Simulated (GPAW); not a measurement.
# Optical spectrum of TlAg3Te2, level by level

Settings are changed, step by step, from a base run on TlAg3Te2.

Calculated with GPAW 26.7.0; DFT, PBE, plane-wave PAW (GPAW data sets), scalar-relativistic, RPA, optical limit.

### 1. Set-up

The structure is orthorhombic, space group Cmmm (No. 65). The conventional cell has a = 4.600 Å, b = 15.450 Å, c = 4.760 Å, α = 90.00°, β = 90.00°, γ = 90.00°. Tl has 4 Te at 3.06 Å and 4 Ag at 3.31 Å nearest. Te has 6 Ag at 3.00 to 3.44 Å and 2 Tl at 3.06 Å nearest. Ag has 2 Ag at 3.05 Å and 4 Te at 3.44 Å nearest. Ag has 4 Te at 3.00 Å and 4 Tl at 3.31 Å nearest. Farther neighbours and most contacts between anions are not listed.

Coordinates:

```cif
data_structure
_symmetry_space_group_name_H-M 'Cmmm'
_symmetry_Int_Tables_number 65
_cell_length_a 4.6000
_cell_length_b 15.4500
_cell_length_c 4.7600
_cell_angle_alpha 90.000
_cell_angle_beta 90.000
_cell_angle_gamma 90.000
_cell_volume 338.29
loop_
_atom_site_label
_atom_site_type_symbol
_atom_site_symmetry_multiplicity
_atom_site_Wyckoff_symbol
_atom_site_fract_x
_atom_site_fract_y
_atom_site_fract_z
_atom_site_occupancy
Tl1 Tl 2 a 0.00000 0.00000 0.00000 1
Te1 Te 4 j 0.50000 0.62500 0.50000 1
Ag1 Ag 4 i 0.50000 0.81500 0.00000 1
Ag2 Ag 2 c 0.50000 0.00000 0.50000 1
```

### 2. Bands for the response

The response needs many more empty bands than the density does.

This step: DFT, PBE, plane-wave PAW (GPAW data sets), scalar-relativistic, bands at fixed density (GPAW 26.7.0).

Input file nscf.py:

```python
from ase.dft.bandgap import bandgap
from gpaw import GPAW, FermiDirac

calc = GPAW('gs.gpw').fixed_density(kpts={'size': (8, 8, 8), 'gamma': True}, nbands=78, convergence={'bands': 72},
                                    occupations=FermiDirac(0.05), txt='nscf.txt')
print('gap (eV)', bandgap(calc, output=None)[0])
print('direct gap (eV)', bandgap(calc, direct=True, output=None)[0])
calc.write('full.gpw', mode='all')
```

Launch:

```bash
$ OMP_NUM_THREADS=1 python nscf.py
```

What it wrote:

```text
Diagonalizing LCAO Hamiltonian
Converting LCAO to pw mode
convergence criteria:
- Maximum integral of absolute [eigenst]ate change: 4e-08 eV^2 / valence electron
maximum number of iterations: 150

SCF iterations
|iter     |      energy | eigst |  dens |
|iter:   1||             | +2.70 |       |
|iter:   2||             | +1.44 |       |
|iter:   3||             | +0.66 |       |
[...]
|iter:  17||             | -6.90 |       |
|iter:  18||             | -7.36 |       |
|iter:  19||             | -7.73c|       |
SCF steps: 19
  __  _  _
 | _ |_)|_||  |
 |__||  | ||/\| - 26.7.0

Versions:
  Python: 3.12.14
  ASE:    3.29.0
  Numpy:  2.5.5
  Scipy:  1.18.1
  Libxc:  7.0.0

Input parameters:
  mode=PW(ecut=400.0),
  convergence={'bands': 72},
  gpts=array([40, 40, 24]),
  kpts=MonkhorstPack(size=(8, 8, 8), gamma=True),
  maxiter=150,
  nbands=78,
  occupations=Occupations(name='fermi-dirac', width=0.05, fixmagmom=False),
  parallel={},
  xc=XC(name='PBE')

--- standard output ---
gap (eV) 0.0
direct gap (eV) 0.0
```

The job ended after 15 min (1 thread of Intel Xeon Platinum 8488C (Sapphire Rapids), shared host; peak memory 0.73 GiB).

### 3. Dielectric function, RPA

Transitions between filled and empty bands, summed over the zone, give the optical response, so mesh, band count and broadening shape it.

The induced potential is part of this response.

This step: DFT, PBE, plane-wave PAW (GPAW data sets), scalar-relativistic, RPA, optical limit (GPAW 26.7.0).

Input file df.py:

```python
from gpaw.response.df import DielectricFunction

df = DielectricFunction('full.gpw', frequencies={'type': 'nonlinear', 'domega0': 0.03, 'omega2': 8},
                        ecut=50,
                        eta=0.15,
                        nbands=72,
                        rate=0.2,
                        txt='df.txt')
for direction in ['x', 'y', 'z']:
    df.get_dielectric_function(xc='RPA', direction=direction, filename=f'df_{direction}.csv')
```

Launch:

```bash
$ OMP_NUM_THREADS=1 python df.py
```

What it wrote:

```text
Using integrator: PointIntegrator
NonLinearFrequencyDescriptor(from 0.000 to 73.623 eV, 511 points)
Nonperiodic BCs:  [False False False]
Using integrator: PointIntegrator
NonLinearFrequencyDescriptor(from 0.000 to 73.623 eV, 511 points)
Nonperiodic BCs:  [False False False]
Using integrator: PointIntegrator

Calculating chi0 body with:
    Ground state adapter containing:
    Number of spins: 1
    Number of kpoints: 512
    Number of irreducible kpoints: 105
    Number of completely occupied states: 36
    Number of partially occupied states: 40

[...]
Integral kind: spectral function wings

Calculating drude chi0 with:
    Number of frequency points:511
    Plasma frequency decay rate: 0.2 eV

    Ground state adapter containing:
    Number of spins: 1
    Number of kpoints: 512
    Number of irreducible kpoints: 105
    Number of completely occupied states: 36
    Number of partially occupied states: 40

Symmetries of q_c:
    Direct symmetries (Uq -> q): 8
    Indirect symmetries (TUq -> q): 0
In total 8 allowed symmetries.

105 groups of equivalent kpoints. 79.4921875% reduction.

Integral kind: intraband
Plasma frequency:
[[3.97-0.j 0.  +0.j 0.  +0.j]
 [0.  +0.j 2.41-0.j 0.  +0.j]
 [0.  +0.j 0.  +0.j 4.16-0.j]]
```

The job ended after 3 min (1 thread; peak memory 0.84 GiB).

The Im ε has structure finer than the step of the table below, so its rows give means over 0.5 eV, whole bins alone (the curve runs from 0.619 to 13.7 eV). Peaks (eV: height): E ∥ x 3.14: 12.2; E ∥ z 1.25: 37.6.

Sum at mesh points, not converged in k. Im ε against photon energy; means over each step:

| photon energy (eV) | E ∥ x | E ∥ y | E ∥ z |
| --- | --- | --- | --- |
| 1.0 | 16.5 | 39.0 | 32.4 |
| 1.5 | 9.16 | 20.8 | 29.2 |
| 2.0 | 8.42 | 11.3 | 14.0 |
| 2.5 | 9.57 | 6.76 | 11.8 |
| 3.0 | 11.3 | 6.30 | 10.8 |
| 3.5 | 10.4 | 6.18 | 7.72 |
| 4.0 | 9.81 | 6.02 | 7.21 |
| 4.5 | 7.46 | 5.60 | 5.56 |
| 5.0 | 5.62 | 5.64 | 4.43 |
| 5.5 | 4.88 | 4.98 | 3.50 |
| 6.0 | 3.86 | 4.42 | 2.96 |
| 6.5 | 3.09 | 3.24 | 2.27 |
| 7.0 | 2.85 | 2.93 | 1.86 |
| 7.5 | 2.71 | 2.48 | 1.66 |
| 8.0 | 2.03 | 2.22 | 1.63 |
| 8.5 | 1.68 | 1.93 | 1.44 |
| 9.0 | 1.38 | 1.69 | 1.20 |
| 9.5 | 1.27 | 1.31 | 1.04 |
| 10.0 | 1.14 | 1.05 | 0.890 |
| 10.5 | 0.970 | 0.932 | 0.795 |
| 11.0 | 0.846 | 0.907 | 0.724 |
| 11.5 | 0.748 | 0.903 | 0.657 |
| 12.0 | 0.760 | 0.879 | 0.662 |
| 12.5 | 0.728 | 0.867 | 0.646 |
| 13.0 | 0.702 | 0.785 | 0.628 |

### 4. Carrier damping, 0.01 eV

The Drude term's damping is changed.

Changes to df.py since step 3:

```diff
@@ -6,5 +6,5 @@
                         nbands=72,
-                        rate=0.2,
+                        rate=0.01,
                         txt='df.txt')
-for direction in ['x', 'y', 'z']:
+for direction in ['x']:
     df.get_dielectric_function(xc='RPA', direction=direction, filename=f'df_{direction}.csv')
```

Launch:

```bash
$ OMP_NUM_THREADS=1 python df.py
```

What it wrote:

```text
Using integrator: PointIntegrator
NonLinearFrequencyDescriptor(from 0.000 to 73.623 eV, 511 points)
Nonperiodic BCs:  [False False False]
Using integrator: PointIntegrator
NonLinearFrequencyDescriptor(from 0.000 to 73.623 eV, 511 points)
Nonperiodic BCs:  [False False False]
Using integrator: PointIntegrator

Calculating chi0 body with:
    Ground state adapter containing:
    Number of spins: 1
    Number of kpoints: 512
    Number of irreducible kpoints: 105
    Number of completely occupied states: 36
    Number of partially occupied states: 40

[...]
Integral kind: spectral function wings

Calculating drude chi0 with:
    Number of frequency points:511
    Plasma frequency decay rate: 0.01 eV

    Ground state adapter containing:
    Number of spins: 1
    Number of kpoints: 512
    Number of irreducible kpoints: 105
    Number of completely occupied states: 36
    Number of partially occupied states: 40

Symmetries of q_c:
    Direct symmetries (Uq -> q): 8
    Indirect symmetries (TUq -> q): 0
In total 8 allowed symmetries.

105 groups of equivalent kpoints. 79.4921875% reduction.

Integral kind: intraband
Plasma frequency:
[[3.97-0.j 0.  +0.j 0.  +0.j]
 [0.  +0.j 2.41-0.j 0.  +0.j]
 [0.  +0.j 0.  +0.j 4.16-0.j]]
```

Elapsed: 3 min, on 1 thread; peak memory 0.84 GiB.

The runs together. The Im ε by photon energy; read off at these points:

| photon energy (eV) | base run | carrier damping, 0.01 eV |
| --- | --- | --- |
| 0.750 | 27.8 | 15.5 |
| 1.000 | 15.3 | 9.74 |
| 1.250 | 10.6 | 7.65 |
| 1.500 | 9.26 | 7.55 |
| 1.750 | 7.97 | 6.88 |
| 2.000 | 8.65 | 7.91 |
| 2.250 | 8.79 | 8.27 |
| 2.500 | 9.56 | 9.18 |
| 2.750 | 9.74 | 9.45 |
| 3.000 | 11.5 | 11.3 |
| 3.139 | 12.2 | 12.0 |
| 3.250 | 11.8 | 11.6 |
| 3.500 | 10.3 | 10.2 |
| 3.750 | 9.93 | 9.82 |
| 4.000 | 9.81 | 9.72 |
| 4.250 | 9.45 | 9.37 |
| 4.500 | 7.24 | 7.18 |
| 4.750 | 6.08 | 6.03 |
| 5.000 | 5.62 | 5.57 |
| 5.250 | 5.18 | 5.14 |
| 5.500 | 4.94 | 4.91 |
| 5.750 | 4.40 | 4.37 |
| 6.000 | 3.85 | 3.82 |
| 6.250 | 3.33 | 3.30 |
| 6.500 | 3.02 | 3.00 |
| 6.750 | 3.01 | 2.99 |
| 7.000 | 2.82 | 2.80 |
| 7.250 | 2.76 | 2.75 |
| 7.500 | 2.78 | 2.77 |
| 7.750 | 2.42 | 2.40 |
| 8.000 | 1.98 | 1.97 |
| 8.250 | 1.81 | 1.80 |
| 8.500 | 1.70 | 1.69 |
| 8.750 | 1.47 | 1.46 |
| 9.000 | 1.35 | 1.34 |
| 9.250 | 1.35 | 1.34 |
| 9.500 | 1.25 | 1.24 |
| 9.750 | 1.24 | 1.23 |
| 10.000 | 1.15 | 1.15 |
| 10.250 | 1.03 | 1.02 |
| 10.500 | 0.973 | 0.968 |
| 10.750 | 0.903 | 0.898 |
| 11.000 | 0.847 | 0.843 |
| 11.250 | 0.792 | 0.788 |
| 11.500 | 0.738 | 0.734 |
| 11.750 | 0.735 | 0.731 |
| 12.000 | 0.769 | 0.766 |
| 12.250 | 0.755 | 0.751 |
| 12.500 | 0.729 | 0.726 |
| 12.750 | 0.706 | 0.703 |
| 13.000 | 0.702 | 0.699 |
| 13.250 | 0.695 | 0.692 |
| 13.500 | 0.704 | 0.701 |

The Im ε (base run) has a distinct peak at 3.14 eV. 

### 5. ALDA kernel

The adiabatic LDA kernel adds short-range exchange and correlation to the response; in crystals it binds no excitons.

This step: DFT, PBE, plane-wave PAW (GPAW data sets), scalar-relativistic, linear-response TDDFT with the ALDA kernel, optical limit (GPAW 26.7.0).

Input file df.py:

```python
from gpaw.response.df import DielectricFunction

df = DielectricFunction('full.gpw', frequencies={'type': 'nonlinear', 'domega0': 0.03, 'omega2': 8},
                        ecut=50,
                        eta=0.15,
                        nbands=72,
                        rate=0.2,
                        txt='df.txt')
for direction in ['x']:
    df.get_dielectric_function(xc='ALDA', direction=direction, filename=f'df_{direction}.csv')
```

Launch:

```bash
$ OMP_NUM_THREADS=1 python df.py
```

What it wrote:

```text
Using integrator: PointIntegrator
NonLinearFrequencyDescriptor(from 0.000 to 73.623 eV, 511 points)
Nonperiodic BCs:  [False False False]
Using integrator: PointIntegrator
NonLinearFrequencyDescriptor(from 0.000 to 73.623 eV, 511 points)
Nonperiodic BCs:  [False False False]
Using integrator: PointIntegrator

Calculating chi0 body with:
    Ground state adapter containing:
    Number of spins: 1
    Number of kpoints: 512
    Number of irreducible kpoints: 105
    Number of completely occupied states: 36
    Number of partially occupied states: 40

[...]
Integral kind: spectral function wings

Calculating drude chi0 with:
    Number of frequency points:511
    Plasma frequency decay rate: 0.2 eV

    Ground state adapter containing:
    Number of spins: 1
    Number of kpoints: 512
    Number of irreducible kpoints: 105
    Number of completely occupied states: 36
    Number of partially occupied states: 40

Symmetries of q_c:
    Direct symmetries (Uq -> q): 8
    Indirect symmetries (TUq -> q): 0
In total 8 allowed symmetries.

105 groups of equivalent kpoints. 79.4921875% reduction.

Integral kind: intraband
Plasma frequency:
[[3.97-0.j 0.  +0.j 0.  +0.j]
 [0.  +0.j 2.41-0.j 0.  +0.j]
 [0.  +0.j 0.  +0.j 4.16-0.j]]
```

Wall time 4 min (1 thread); peak memory 1.9 GiB.

The runs together. Table of Im ε by photon energy; read off at these points:

| photon energy (eV) | base run | ALDA kernel |
| --- | --- | --- |
| 1.00 | 15.3 | 15.3 |
| 1.50 | 9.26 | 9.37 |
| 2.00 | 8.65 | 8.79 |
| 2.50 | 9.56 | 9.82 |
| 3.00 | 11.5 | 11.8 |
| 3.14 | 12.2 | 12.6 |
| 3.50 | 10.3 | 10.5 |
| 4.00 | 9.81 | 10.1 |
| 4.50 | 7.24 | 7.24 |
| 5.00 | 5.62 | 5.70 |
| 5.50 | 4.94 | 5.06 |
| 6.00 | 3.85 | 3.93 |
| 6.50 | 3.02 | 3.09 |
| 7.00 | 2.82 | 2.89 |
| 7.50 | 2.78 | 2.85 |
| 8.00 | 1.98 | 2.01 |
| 8.50 | 1.70 | 1.72 |
| 9.00 | 1.35 | 1.38 |
| 9.50 | 1.25 | 1.27 |
| 10.00 | 1.15 | 1.18 |
| 10.50 | 0.973 | 0.994 |
| 11.00 | 0.847 | 0.865 |
| 11.50 | 0.738 | 0.756 |
| 12.00 | 0.769 | 0.792 |
| 12.50 | 0.729 | 0.749 |
| 13.00 | 0.702 | 0.723 |
| 13.50 | 0.704 | 0.727 |

The Im ε (base run) has a distinct peak at 3.14 eV. 

### 6. Fewer bands

Against step 3, at the same geometry, the band count changes.

How many empty bands does the window need?

This step: DFT, PBE, plane-wave PAW (GPAW data sets), scalar-relativistic, RPA, optical limit (GPAW 26.7.0).

Input file df.py:

```python
from gpaw.response.df import DielectricFunction

df = DielectricFunction('full.gpw', frequencies={'type': 'nonlinear', 'domega0': 0.03, 'omega2': 8},
                        ecut=50,
                        eta=0.15,
                        nbands=49,
                        rate=0.2,
                        txt='df.txt')
for direction in ['x']:
    df.get_dielectric_function(xc='RPA', direction=direction, filename=f'df_{direction}.csv')
```

Launch:

```bash
$ OMP_NUM_THREADS=1 python df.py
```

What it wrote:

```text
Using integrator: PointIntegrator
NonLinearFrequencyDescriptor(from 0.000 to 63.696 eV, 495 points)
Nonperiodic BCs:  [False False False]
Using integrator: PointIntegrator
NonLinearFrequencyDescriptor(from 0.000 to 63.696 eV, 495 points)
Nonperiodic BCs:  [False False False]
Using integrator: PointIntegrator

Calculating chi0 body with:
    Ground state adapter containing:
    Number of spins: 1
    Number of kpoints: 512
    Number of irreducible kpoints: 105
    Number of completely occupied states: 36
    Number of partially occupied states: 40

[...]
Integral kind: spectral function wings

Calculating drude chi0 with:
    Number of frequency points:495
    Plasma frequency decay rate: 0.2 eV

    Ground state adapter containing:
    Number of spins: 1
    Number of kpoints: 512
    Number of irreducible kpoints: 105
    Number of completely occupied states: 36
    Number of partially occupied states: 40

Symmetries of q_c:
    Direct symmetries (Uq -> q): 8
    Indirect symmetries (TUq -> q): 0
In total 8 allowed symmetries.

105 groups of equivalent kpoints. 79.4921875% reduction.

Integral kind: intraband
Plasma frequency:
[[3.97-0.j 0.  +0.j 0.  +0.j]
 [0.  +0.j 2.41-0.j 0.  +0.j]
 [0.  +0.j 0.  +0.j 4.16-0.j]]
```

The job ended after 1.7 min (1 thread; peak memory 0.84 GiB).

The runs together. Table of Im ε by photon energy; read off at these points:

| photon energy (eV) | base run | fewer bands |
| --- | --- | --- |
| 0.750 | 27.8 | 27.8 |
| 1.000 | 15.3 | 15.2 |
| 1.250 | 10.6 | 10.5 |
| 1.500 | 9.26 | 9.19 |
| 1.750 | 7.97 | 7.87 |
| 2.000 | 8.65 | 8.49 |
| 2.250 | 8.79 | 8.61 |
| 2.500 | 9.56 | 9.35 |
| 2.750 | 9.74 | 9.47 |
| 3.000 | 11.5 | 11.1 |
| 3.139 | 12.2 | 11.9 |
| 3.179 | 12.2 | 11.9 |
| 3.250 | 11.8 | 11.5 |
| 3.500 | 10.3 | 10.1 |
| 3.750 | 9.93 | 9.77 |
| 4.000 | 9.81 | 9.71 |
| 4.250 | 9.45 | 9.44 |
| 4.500 | 7.24 | 7.30 |
| 4.750 | 6.08 | - |
| 5.000 | 5.62 | - |
| 5.250 | 5.18 | - |
| 5.500 | 4.94 | - |
| 5.750 | 4.40 | - |
| 6.000 | 3.85 | - |
| 6.250 | 3.33 | - |
| 6.500 | 3.02 | - |
| 6.750 | 3.01 | - |
| 7.000 | 2.82 | - |
| 7.250 | 2.76 | - |
| 7.500 | 2.78 | - |
| 7.750 | 2.42 | - |
| 8.000 | 1.98 | - |
| 8.250 | 1.81 | - |
| 8.500 | 1.70 | - |
| 8.750 | 1.47 | - |
| 9.000 | 1.35 | - |
| 9.250 | 1.35 | - |
| 9.500 | 1.25 | - |
| 9.750 | 1.24 | - |
| 10.000 | 1.15 | - |
| 10.250 | 1.03 | - |
| 10.500 | 0.973 | - |
| 10.750 | 0.903 | - |
| 11.000 | 0.847 | - |
| 11.250 | 0.792 | - |
| 11.500 | 0.738 | - |
| 11.750 | 0.735 | - |
| 12.000 | 0.769 | - |
| 12.250 | 0.755 | - |
| 12.500 | 0.729 | - |
| 12.750 | 0.706 | - |
| 13.000 | 0.702 | - |
| 13.250 | 0.695 | - |
| 13.500 | 0.704 | - |

The Im ε (base run) has a distinct peak at 3.14 eV. 

### 7. Summary of results

What this shows: The carriers' damping of 0.2 eV is typed, not computed; it shapes the response at the lowest energies. Spin-orbit coupling is left out although heavy atoms are present. The curves end at 14 eV, about where the summed bands run out. In this version of GPAW the matrix elements of the optical limit are incomplete, which can lower ε − 1 by up to a tenth where first-row anions or d states rule, and shift it by more in d metals. GPAW's carrier term has the form −ωp²/(ω + i·rate)², which damps like twice the rate and fails at low energy, so the curves leave the lowest energies out. In the base run the sum runs over mesh points 0.18 Å⁻¹ apart with no interpolation, so peaks are partly noise of the mesh, and the Drude plasma energy, a sum over the Fermi surface, isn't converged.

[Machine, clock and banner lines and Python warnings are left out of the logs.]

[Logs are printed without paths, hosts, clocks, repeated set-up lines and the standing remarks that a program may print on its own settings, such as how far it seeks lower states.]

[Hosts, paths, dates, database ids (printed as entryN), source tags and the programs' standing remarks are cut or masked in the printed files.]
